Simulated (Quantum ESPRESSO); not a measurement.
# Phonon transport in TePb (Fm-3m) with pw.x and phono3py, part 2 of 5

Wanted: κ(T) of TePb with its sensitivity to mesh, solver and scattering.

Experimental results on record:
- thermal conductivity 2.4 W/m/K near room temperature (given in “Ultralow thermal conductivity from transverse acoustic phonon suppression in distorted crystalline \alpha-MgAgSb”, 2020, arxiv:2001.07070)
- thermal conductivity 2.4 W/m/K near room temperature (given in “Ultralow thermal conductivity from transverse acoustic phonon suppression in distorted crystalline α-MgAgSb”, 2020, pmc:7029039)

Quantum ESPRESSO 7.5; DFT LDA, scalar-relativistic, plane waves, GBRV ultrasoft pseudopotentials.

So far. Step 2 (Probe on a coarse mesh): The start is under -1.8 GPa at this level and looks like an insulator or semiconductor on this mesh.

## 3. Finding the static equilibrium

The vibrations must be taken about the equilibrium of this functional, not about the starting cell, so the structure is relaxed.

The input, relax.in:

```
 &control
    calculation='vc-relax',
    prefix='x',
    outdir='./tmp',
    pseudo_dir='./pseudo',
    tprnfor=.true.,
    tstress=.true.,
    forc_conv_thr=2.0d-05,
    etot_conv_thr=1.0d-07,
    nstep=40,
 /
 &system
    ibrav=0,
    nat=2,
    ntyp=2,
    ecutwfc=40.0,
    ecutrho=240.0,
    occupations='fixed',
    nbnd=12,
 /
 &electrons
    conv_thr=1.0d-11,
    mixing_beta=0.7,
    electron_maxstep=100,
 /
 &ions
 /
 &cell
    press_conv_thr=0.1,
 /
ATOMIC_SPECIES
 Te    127.6000  Te.upf
 Pb    207.2000  Pb.upf
CELL_PARAMETERS angstrom
     0.000000000    3.231000000    3.231000000
     3.231000000    0.000000000    3.231000000
     3.231000000    3.231000000    0.000000000
ATOMIC_POSITIONS crystal
 Te     0.500000000   0.500000000   0.500000000
 Pb     0.000000000   0.000000000   0.000000000
K_POINTS automatic
 8 8 8 0 0 0
```

On the command line:

```
$ OMP_NUM_THREADS=1 mpirun -n 16 pw.x -nk 16 -in relax.in > relax.out
```

Output:

```text
[banner, memory and clock lines left out]
Program PWSCF v.7.5

     Message from routine setup:
     using ibrav=0 with symmetry is DISCOURAGED, use correct ibrav instead

     G-vector sticks info

     bravais-lattice index     =            0
     lattice parameter (alat)  =       8.6348  a.u.
     unit-cell volume          =     455.2369 (a.u.)^3
     number of atoms/cell      =            2
     number of atomic types    =            2
     number of electrons       =        20.00
     number of Kohn-Sham states=           12
     kinetic-energy cutoff     =      40.0000  Ry
     charge density cutoff     =     240.0000  Ry
     scf convergence threshold =      1.0E-11
     mixing beta               =       0.7000
     number of iterations used =            8  plain     mixing
     energy convergence thresh.=      1.0E-07
     force convergence thresh. =      2.0E-05
     press convergence thresh. =      1.0E-01
     Exchange-correlation= SLA  PZ   NOGX NOGC
                           (   1   1   0   0   0   0   0)
     nstep                     =           40

     celldm(1)=   8.634771  celldm(2)=   0.000000  celldm(3)=   0.000000
     celldm(4)=   0.000000  celldm(5)=   0.000000  celldm(6)=   0.000000

     crystal axes: (cart. coord. in units of alat)
               a(1) = (   0.000000   0.707107   0.707107 )
               a(2) = (   0.707107   0.000000   0.707107 )
               a(3) = (   0.707107   0.707107   0.000000 )

     reciprocal axes: (cart. coord. in units 2 pi/alat)
               b(1) = ( -0.707107  0.707107  0.707107 )
               b(2) = (  0.707107 -0.707107  0.707107 )
               b(3) = (  0.707107  0.707107 -0.707107 )

     PseudoPot. # 1 for Te read from file:
     ./pseudo/Te.upf
     Pseudo is Ultrasoft + core correction, Zval =  6.0
     Using radial grid of  891 points,  5 beta functions with:
                l(1) =   0
                l(2) =   0
                l(3) =   1
                l(4) =   1
                l(5) =   2
     Q(r) pseudized with  6 coefficients,  rinner =    1.800   1.800   1.800
                                                       1.800   1.800

     PseudoPot. # 2 for Pb read from file:
     ./pseudo/Pb.upf
     Pseudo is Ultrasoft + core correction, Zval = 14.0
     Using radial grid of  899 points,  6 beta functions with:
                l(1) =   0
                l(2) =   0
                l(3) =   1
                l(4) =   1
                l(5) =   2
                l(6) =   2
     Q(r) pseudized with  6 coefficients,  rinner =    1.000   1.000   1.000
                                                       1.000   1.000

     atomic species   valence    mass     pseudopotential
     Te                6.00   127.60000     Te( 1.00)
     Pb               14.00   207.20000     Pb( 1.00)

     48 Sym. Ops., with inversion, found

   Cartesian axes

     site n.     atom                  positions (alat units)
         1        Te     tau(   1) = (   0.7071068   0.7071068   0.7071068  )
         2        Pb     tau(   2) = (   0.0000000   0.0000000   0.0000000  )

     number of k points=    29
                       cart. coord. in units 2pi/alat
        k(    1) = (   0.0000000   0.0000000   0.0000000), wk =   0.0039062
        k(    2) = (   0.0883883   0.0883883  -0.0883883), wk =   0.0312500
        k(    3) = (   0.1767767   0.1767767  -0.1767767), wk =   0.0312500
        k(    4) = (   0.2651650   0.2651650  -0.2651650), wk =   0.0312500
        k(    5) = (  -0.3535534  -0.3535534   0.3535534), wk =   0.0156250
        k(    6) = (   0.1767767   0.0000000   0.0000000), wk =   0.0234375
        k(    7) = (   0.2651650   0.0883883  -0.0883883), wk =   0.0937500
        k(    8) = (   0.3535534   0.1767767  -0.1767767), wk =   0.0937500
        k(    9) = (  -0.2651650  -0.4419417   0.4419417), wk =   0.0937500
        k(   10) = (  -0.1767767  -0.3535534   0.3535534), wk =   0.0937500
        k(   11) = (  -0.0883883  -0.2651650   0.2651650), wk =   0.0937500
        k(   12) = (   0.0000000  -0.1767767   0.1767767), wk =   0.0468750
        k(   13) = (   0.3535534   0.0000000   0.0000000), wk =   0.0234375
        k(   14) = (   0.4419417   0.0883883  -0.0883883), wk =   0.0937500
        k(   15) = (  -0.1767767  -0.5303301   0.5303301), wk =   0.0937500
        k(   16) = (  -0.0883883  -0.4419417   0.4419417), wk =   0.0937500
[...]
Dense  grid:    28571 G-vectors     FFT dimensions: (  45,  45,  45)

     Smooth grid:    15593 G-vectors     FFT dimensions: (  36,  36,  36)

     Check: negative core charge=   -0.000002

     Initial potential from superposition of free atoms

     starting charge      19.9980, renormalised to      20.0000

     negative rho (up, down):  1.638E-02 0.000E+00
     Starting wfcs are   13 randomized atomic wfcs

     per-process dynamical memory:    27.6 Mb

     Self-consistent Calculation

     iteration #  1     ecut=    40.00 Ry     beta= 0.70
     Davidson diagonalization with overlap
     ethr =  1.00E-02,  avg # of iterations =  2.2

     Threshold (ethr) on eigenvalues was too large:
     Diagonalizing with lowered threshold

     Davidson diagonalization with overlap
     ethr =  1.61E-04,  avg # of iterations =  2.6

     negative rho (up, down):  1.566E-02 0.000E+00

     total energy              =    -190.61059427 Ry
     estimated scf accuracy    <       0.03130330 Ry

     iteration #  2     ecut=    40.00 Ry     beta= 0.70
     Davidson diagonalization with overlap
     ethr =  1.57E-04,  avg # of iterations =  2.6

     negative rho (up, down):  1.599E-02 0.000E+00

     total energy              =    -190.61926966 Ry
     estimated scf accuracy    <       0.01583088 Ry

     iteration #  3     ecut=    40.00 Ry     beta= 0.70
     Davidson diagonalization with overlap
     ethr =  7.92E-05,  avg # of iterations =  2.2

     negative rho (up, down):  1.597E-02 0.000E+00

     total energy              =    -190.62268174 Ry
     estimated scf accuracy    <       0.00011611 Ry

     iteration #  4     ecut=    40.00 Ry     beta= 0.70
     Davidson diagonalization with overlap
     ethr =  5.81E-07,  avg # of iterations =  7.8

     negative rho (up, down):  1.603E-02 0.000E+00

     total energy              =    -190.62277429 Ry
     estimated scf accuracy    <       0.00005094 Ry

     iteration #  5     ecut=    40.00 Ry     beta= 0.70
     Davidson diagonalization with overlap
     ethr =  2.55E-07,  avg # of iterations =  2.7

     negative rho (up, down):  1.611E-02 0.000E+00

     total energy              =    -190.62278208 Ry
     estimated scf accuracy    <       0.00000468 Ry

[...]
2        Pb     tau(   2) = (  -0.0000000  -0.0000000   0.0000000  )

     number of k points=    29
                       cart. coord. in units 2pi/alat
[...]
k(   22) = (   0.3584591   0.1792296  -0.0000000), wk =   0.0937500
        k(   23) = (  -0.2688444  -0.4480739   0.6273035), wk =   0.1875000
        k(   24) = (  -0.1792296  -0.3584591   0.5376887), wk =   0.0937500
        k(   25) = (  -0.1792296  -0.5376887   0.7169183), wk =   0.0937500
        k(   26) = (  -0.0896148  -0.4480739   0.6273035), wk =   0.1875000
        k(   27) = (   0.0000000  -0.3584591   0.5376887), wk =   0.0937500
        k(   28) = (  -0.7169183   0.1792296   0.0000000), wk =   0.0468750
        k(   29) = (  -0.7169183   0.3584591   0.0000000), wk =   0.0234375

     Dense  grid:    27317 G-vectors     FFT dimensions: (  45,  45,  45)

     Smooth grid:    15009 G-vectors     FFT dimensions: (  36,  36,  36)

     Check: negative core charge=   -0.000002

     Initial potential from superposition of free atoms

     starting charge      19.9980, renormalised to      20.0000

[...]
Starting wfcs are   13 randomized atomic wfcs

     per-process dynamical memory:    30.0 Mb

     Self-consistent Calculation

[...]
total energy              =    -190.62394539 Ry
[...]
iteration #  5     ecut=    40.00 Ry     beta= 0.70
     Davidson diagonalization with overlap
     ethr =  1.01E-07,  avg # of iterations =  4.4

[...]
total energy              =    -190.62395232 Ry
     estimated scf accuracy    <       0.00000182 Ry

     iteration #  6     ecut=    40.00 Ry     beta= 0.70
     Davidson diagonalization with overlap
     ethr =  9.11E-09,  avg # of iterations =  8.5

[...]
total energy              =    -190.62395526 Ry
     estimated scf accuracy    <       0.00000015 Ry

     iteration #  7     ecut=    40.00 Ry     beta= 0.70
     Davidson diagonalization with overlap
     ethr =  7.61E-10,  avg # of iterations =  8.5

     negative rho (up, down):  1.605E-02 0.000E+00

     total energy              =    -190.62395542 Ry
     estimated scf accuracy    <          5.4E-09 Ry

     iteration #  8     ecut=    40.00 Ry     beta= 0.70
     Davidson diagonalization with overlap
     ethr =  2.68E-11,  avg # of iterations = 10.3

     negative rho (up, down):  1.605E-02 0.000E+00

     total energy              =    -190.62395543 Ry
     estimated scf accuracy    <          2.0E-09 Ry

     iteration #  9     ecut=    40.00 Ry     beta= 0.70
     Davidson diagonalization with overlap
     ethr =  9.95E-12,  avg # of iterations =  2.8

     negative rho (up, down):  1.605E-02 0.000E+00

     total energy              =    -190.62395543 Ry
     estimated scf accuracy    <          9.1E-12 Ry

     iteration # 10     ecut=    40.00 Ry     beta= 0.70
     Davidson diagonalization with overlap
     ethr =  1.00E-13,  avg # of iterations = 14.4

     negative rho (up, down):  1.605E-02 0.000E+00

     total energy              =    -190.62395543 Ry
     estimated scf accuracy    <          2.0E-11 Ry

     iteration # 11     ecut=    40.00 Ry     beta= 0.70
     Davidson diagonalization with overlap
     ethr =  1.00E-13,  avg # of iterations =  2.7

     negative rho (up, down):  1.605E-02 0.000E+00

     total energy              =    -190.62395543 Ry
     estimated scf accuracy    <          5.7E-13 Ry

     iteration # 12     ecut=    40.00 Ry     beta= 0.70
     Davidson diagonalization with overlap
     ethr =  1.00E-13,  avg # of iterations =  1.0

     negative rho (up, down):  1.605E-02 0.000E+00

     End of self-consistent calculation

          k = 0.0000 0.0000 0.0000 (  1837 PWs)   bands (ev):

[...]
k = 0.0896 0.0896-0.0896 (  1868 PWs)   bands (ev):

[...]
k = 0.1792 0.1792-0.1792 (  1880 PWs)   bands (ev):

[...]
k = 0.2688 0.2688-0.2688 (  1868 PWs)   bands (ev):

[...]
k = 0.1792 0.0000 0.0000 (  1864 PWs)   bands (ev):

[...]
k = 0.2688 0.0896-0.0896 (  1874 PWs)   bands (ev):

[...]
k = 0.3585 0.1792-0.1792 (  1872 PWs)   bands (ev):

[...]
k =-0.0896-0.2688 0.2688 (  1876 PWs)   bands (ev):

[...]
k = 0.0000-0.1792 0.1792 (  1867 PWs)   bands (ev):

[...]
k = 0.3585 0.0000 0.0000 (  1876 PWs)   bands (ev):

[...]
k = 0.4481 0.0896-0.0896 (  1872 PWs)   bands (ev):

[...]
k =-0.1792-0.5377 0.5377 (  1862 PWs)   bands (ev):

[...]
k =-0.0896-0.4481 0.4481 (  1859 PWs)   bands (ev):

[...]
k = 0.0000-0.3585 0.3585 (  1863 PWs)   bands (ev):

[...]
k = 0.5377 0.0000-0.0000 (  1868 PWs)   bands (ev):

[...]
k =-0.0896-0.6273 0.6273 (  1857 PWs)   bands (ev):

[...]
k = 0.0000-0.5377 0.5377 (  1850 PWs)   bands (ev):

[...]
k =-0.7169 0.0000 0.0000 (  1868 PWs)   bands (ev):

[...]
k = 0.3585 0.1792-0.0000 (  1878 PWs)   bands (ev):

    -8.9795  -8.9538  -8.9378  -8.9211  -8.9199  -3.7956   0.2674   5.0528
     6.1312   6.5790   9.8562  10.4053

          k =-0.2688-0.4481 0.6273 (  1865 PWs)   bands (ev):

    -8.9866  -8.9587  -8.9332  -8.9196  -8.9145  -3.2605  -0.4616   4.6892
     5.4108   6.9441   9.3216  10.8081

          k =-0.1792-0.3585 0.5377 (  1868 PWs)   bands (ev):

    -8.9890  -8.9613  -8.9289  -8.9218  -8.9117  -2.9324  -0.8752   4.7301
     4.9507   7.2211   8.9029  11.2706

          k =-0.1792-0.5377 0.7169 (  1863 PWs)   bands (ev):

    -9.0080  -8.9483  -8.9411  -8.9135  -8.9094  -3.1214  -0.1355   4.1158
     4.5402   5.9065  10.9705  11.6134

          k =-0.0896-0.4481 0.6273 (  1859 PWs)   bands (ev):

    -9.0073  -8.9533  -8.9344  -8.9187  -8.9069  -2.7928  -0.5289   3.6680
     4.3296   6.6367   9.9484  12.1828

          k = 0.0000-0.3585 0.5377 (  1863 PWs)   bands (ev):

    -8.9979  -8.9579  -8.9268  -8.9252  -8.9096  -2.8623  -0.6442   3.8547
     4.6515   7.2247   9.1393  11.8902

          k =-0.7169 0.1792 0.0000 (  1858 PWs)   bands (ev):

    -9.0220  -8.9456  -8.9425  -8.9112  -8.9044  -2.7808  -0.1544   3.1084
     4.3495   5.7188  11.4227  11.4663

          k =-0.7169 0.3585 0.0000 (  1856 PWs)   bands (ev):

    -9.0092  -8.9542  -8.9272  -8.9272  -8.9044  -2.6867  -0.5096   3.6579
     3.6579   7.3336   9.2814  12.9028

     highest occupied, lowest unoccupied level (ev):     7.7459    8.2760

!    total energy              =    -190.62395543 Ry
     estimated scf accuracy    <          3.5E-14 Ry

     The total energy is the sum of the following terms:
     one-electron contribution =     -43.98454407 Ry
     hartree contribution      =      34.43693086 Ry
     xc contribution           =     -77.56146112 Ry
     ewald contribution        =    -103.51488110 Ry

     convergence has been achieved in  12 iterations

     negative rho (up, down):  1.605E-02 0.000E+00

     Forces acting on atoms (cartesian axes, Ry/au):

     atom    1 type  1   force =    -0.00000000    0.00000000   -0.00000000
     atom    2 type  2   force =     0.00000000    0.00000000    0.00000000

     Total force =     0.000000     Total SCF correction =     0.000000

     Computing stress (Cartesian axis) and pressure

     negative rho (up, down):  1.605E-02 0.000E+00
          total   stress  (Ry/bohr**3)                   (kbar)     P=        0.11
   0.00000072  -0.00000000  -0.00000000            0.11       -0.00       -0.00
  -0.00000000   0.00000072   0.00000000           -0.00        0.11        0.00
  -0.00000000   0.00000000   0.00000072           -0.00        0.00        0.11

     XML data file, charge density, pseudopotentials, collected wavefunctions
```

Run time: 13 s. Hardware: 16 MPI ranks of Arm Neoverse V2, shared host.

The steps of the relaxation:

```
step  energy less that of the first step (eV)  largest force (eV/Å)  volume (Å³)
   1                                   0.0000                0.0000        67.46
   2                                  -0.0065                0.0000        66.83
   3                                  -0.0131                0.0000        65.88
   4                                  -0.0162                0.0000        64.66
   5                                  -0.0162                0.0000        64.73
   6                                  -0.0162                0.0000        64.73
   7                                  -0.0159                0.0000        64.73
```

```csv
"conventional cell, symmetrised",before,after,change
a (Å),6.462,6.374,-1.4 %
b (Å),6.462,6.374,-1.4 %
c (Å),6.462,6.374,-1.4 %
volume (Å³/atom),33.73,32.36,-4.0 %
```

The relaxed structure:

```
Te Pb
1.0
     0.00000    3.18678    3.18678
     3.18678    0.00000    3.18678
     3.18678    3.18678    0.00000
Te Pb
1 1
Direct
  0.50000 0.50000 0.50000
  0.00000 0.00000 0.00000
```

Numbers from this step:

- volume per atom: 32.36 Å³
- pressure: 0.01100 GPa
- gap on the k-mesh: 0.5301 eV

After the last step pw.x solved the final cell once more on a basis chosen for it, which moves the energy without moving the atoms.

(Continued in part 3 of 5.)

[Logs are printed without paths, hosts, clocks, repeated set-up lines and the standing remarks that a program may print on its own settings, such as how far it seeks lower states.]

[Hosts, paths, dates, database ids (printed as entryN), source tags and the programs' standing remarks are cut or masked in the printed files.]

[A step with changed settings may run another functional than the one named; its input shows which.]

[Of the runs on displaced cells, only some may be shown.]
